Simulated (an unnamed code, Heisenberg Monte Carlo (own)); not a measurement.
## From J_ij to an ordering temperature, by hand: MnF2

The couplings of MnF2 come from one DFT run. What ordering temperature do they give in mean field, and can the program's values be reproduced by hand?

Program: the unnamed code. Level of theory: PBEsol with U = 4 eV on Mn d; plane-wave spin-polarised DFT, collinear, default PAW files, exchange couplings from one run's states. Results are calculated unless marked as measured.

**Measured values to reproduce.**

For MnF2, rutile (bulk crystal), “Absence of altermagnetic magnon band splitting in MnF2” (2024, arxiv:2412.03545) quotes earlier work: ordering temperature (Neel temperature) 67 K [literature value quoted in the introduction].

In doubt: warnings of the run leave room for a lower electronic state (unnamed code), so energies may not be the lowest and differences between runs may mislead; couplings from runs with rigid moments are approximate, which bears on exchange couplings and what follows from them.

## Step 1: The structure

The structure is tetragonal, space group P4_2/mnm (No. 136). The conventional cell has a = 4.874 Å, b = 4.874 Å, c = 3.311 Å, α = 90.00°, β = 90.00°, γ = 90.00°. Nearest to Mn lie 6 F at 2.10 to 2.13 Å. Nearest to F lie 3 Mn at 2.10 to 2.13 Å. Farther neighbours and most contacts between anions are not listed.

## Step 2: The couplings

input.yaml

```yaml
crystal:
  lattice:
    - [4.8738, 0.0, 0.0]
    - [0.0, 4.8738, 0.0]
    - [0.0, 0.0, 3.3107]
  atoms:
    - { symbol: Mn, position: [0.0, 0.0, 0.0], spin: 4.2 }
    - { symbol: Mn, position: [0.5, 0.5, 0.5], spin: -4.2 }
    - { symbol: F, position: [0.3053, 0.3053, 0.0] }
    - { symbol: F, position: [0.1947, 0.8053, 0.5] }
    - { symbol: F, position: [0.6947, 0.6947, 0.0] }
    - { symbol: F, position: [0.8053, 0.1947, 0.5] }
magnetization:
  spin_polarized: true
kpoints:
  mp_grid: { grid: [6, 6, 10] }
  band_path:
    path:
      - [0.0, 0.0, 0.0]
      - [0.5, 0.5, 0.0]
      - [0.5, 0.5, 0.0]
      - [0.5, -0.5, 0.0]
      - [0.0, 0.0, 0.0]
      - [0.0, 0.0, 0.5]
      - [0.5, -0.5, 0.5]
    npoints: 11
hamiltonian:
  xc: pbesol
  hubbard:
    sites: [{ species: Mn, l: d, u_eff: 4.0, starting_ns: occupation_matrices }]
    projectors: ortho-atomic
scf:
  occupations: { method: fermi_dirac, width: 0.02 }
  lower_state_search: "off"
output:
  write_bands: true
  eigenstates:
    nscf_kmesh: { grid: [6, 6, 10] }
    top_band: c43
    exchange_couplings: { magnetic: [{ species: Mn }] }
checkpoint:
  read: ground.run
```

Launch:

```bash
$ dft run input.yaml --threads 4 --pin off --max-ram 15360MiB --backend cpu --events-out ev --progress --plain --runs-dir out
```

Numbers of over 12 decimals in the logs are rounded to 6 here.

Output:

```text
[...]
k-point 0 ↑: bands = [... 25 lower, 3.1326, 3.5602, 4.7138, 5.1841, 8.6737, 10.7943, 11.3103, 11.3140, ... 7 higher]
  k-point 1 ↑: bands = [... 25 lower, 3.2695, 3.5356, 4.7066, 5.0730, 8.9453, 10.8539, 11.2852, 11.2930, ... 7 higher]
  k-point 2 ↑: bands = [... 25 lower, 3.4862, 3.5010, 4.6911, 4.8271, 9.6642, 11.0018, 11.2266, 11.2378, ... 7 higher]
  k-point 77 ↓: bands = [... 25 lower, 3.3117, 3.6377, 4.4071, 4.9779, 11.0793, 11.0848, 11.3321, 11.6181, ... 7 higher]
Occupation matrices written to <dir>
[key lines of the parts left out:]
SCF converged after 13 iterations
Magnetization: 0.0000 μB (29.0000 up, 29.0000 down)
Free energy (F): -10940.461490 eV
Fermi energy:    6.976240 eV
```

Elapsed: 3.5 min, on 4 threads of Arm Neoverse V2, shared host; peak memory 1.4 GiB; 14 min of CPU time.

This run about the antiferromagnetic state, at constrained moments, gave the couplings below. The convention is E = −Σ J_ij e_i·e_j over ordered pairs of unit vectors, so every pair counts twice and J > 0 favours parallel moments. The Mn atoms that carry the moments see the same couplings, so one of them stands for all; s is +1 for neighbours whose moment is parallel in this state and −1 for opposed ones.

```
distance (Å)  neighbours z   s  J (meV)
        3.31             2  +1    0.572
        3.82             8  -1    -1.49
```

Shells beyond 3.82 Å are left out: from this cut on the running sum stays, over the next shells, within 2.5 % of the sum out to 11.5 Å, so closeness to the program's value is partly built in; the exercise shows the formula.

## Step 3: Mean-field temperature

Replace the neighbours of one spin by their thermal mean, ⟨e_j⟩ = s_j m ẑ. Since each pair enters the energy twice, the spin feels E = −h e_z with h = 2 J₀ m and J₀ = Σ z s J. A classical unit vector in this field has m = L(h/k_BT), and the Langevin function starts as L(x) ≈ x/3. A solution with m ≠ 0 first appears where 2 J₀/(3 k_BT) = 1.

| distance (Å) | z × s × J | term (meV) | running J₀ (meV) | 2 J₀/3k_B (K) |
| --- | --- | --- | --- | --- |
| 3.31 | 2 × (+1) × (0.572) | 1.14 | 1.14 | 8.85 |
| 3.82 | 8 × (-1) × (-1.49) | 11.9 | 13.1 | 101 |

With k_B = 0.08617 meV/K: T = 2 × 13.06 / (3 × 0.08617) = 101 K. The program, summing all shells, gives 99.4 K.

## Step 4: Energies of other orders

The energy of a collinear order is −Σ z s J a spin, with the signs s of that order. Summed by program over every pair out to 11.5 Å, against the free energies of self-consistent runs at a smearing of 0.02 eV (meV a magnetic atom, above «antiferro +−»; q in fractions of the reciprocal vectors of the smallest cell):

| typed order | from the couplings | self-consistent | largest moment (μB) |
| --- | --- | --- | --- |
| antiferro q=(0,1/2,0) +−+− | 11.7 | 8.86 | 4.22 |
| antiferro q=(0,0,1/2) +−+− | 14.0 | 9.50 | 4.22 |
| antiferro q=(0,1/2,1/2) +−+− | 14.0 | 9.55 | 4.22 |
| antiferro q=(1/2,1/2,1/2) +−+− | 14.3 | 9.76 | 4.22 |
| ferro ++ | 23.8 | 18.5 | 4.23 |

## Step 5: Results

```json
{"J₀ from the table": "13.1 meV", "mean-field temperature by hand": "101 K", "mean-field temperature of the program": "99.4 K"}
```

The table gives J₀ = 13.1 meV and a mean-field temperature of 101 K, 1.6 % from the program's value. Summed by distance, the neighbours at 3.82 Å support the order most, with 11.9 meV. The couplings miss the energies of the other orders by up to 47 %; leaving out the last 1 Å of pairs moves the sums by under 0.01 meV. Fluctuations lower the estimate: 71.4 K by Tyablikov, 73.9 K by Monte Carlo (own code), smoothed heat-capacity peak and 81.1 K by its susceptibility peak, against 99.4 K in mean field.

What this leaves open: The temperatures are classical; the common factor (S+1)/S = 1.4 would raise each of them and widen every miss. On simple test lattices, Monte Carlo cells of this size put the heat-capacity peak about 5 % under the transition. In sibling runs with other settings (the kind of rotation, the Hubbard U, the functional and Hund's J; 2 of 7 at rigid moments) the mean-field temperature, where this order stays the lowest by its couplings, runs from 77.3 to 221 K. This exercise is set only for crystals whose listed pairs give the program's mean-field value within 4 %, so that agreement is no test of the method. Temperatures are for classical spins of fixed length. The cell is a database entry; whether it is the phase that this substance takes at low temperature was not checked, so the results belong to this structure alone. The program's own search for lower states was off in the run that this rests on.

Computed beside measured:

| quantity | measured | mean field, by hand | Tyablikov | Monte Carlo (own code), smoothed heat-capacity peak | its susceptibility peak |
| --- | --- | --- | --- | --- | --- |
| ordering temperature (K) | 67 | 101 (+50.9 %) | 71 (+6.6 %) | 74 (+10.3 %) | 81 (+21.0 %) |

Measured values from arxiv:2412.03545 (2024).

**Verdict.** For the ordering temperature, of the levels listed nearest comes Tyablikov (+6.6 %) and farthest mean field, by hand (+50.9 %). No cell relaxation is part of this session.

[Logs and program files are shortened in this print: banners, set-up blocks, solver, clock and traceback lines can be left out without a mark of their own.]

[Logs are printed without paths, hosts, clocks, repeated set-up lines and the standing remarks that a program may print on its own settings, such as how far it seeks lower states.]

[Hosts, paths, dates, database ids (printed as entryN), source tags and the programs' standing remarks are cut or masked in the printed files.]

[Where a cell is said to come from a database of computed structures, the database is the Materials Project.]
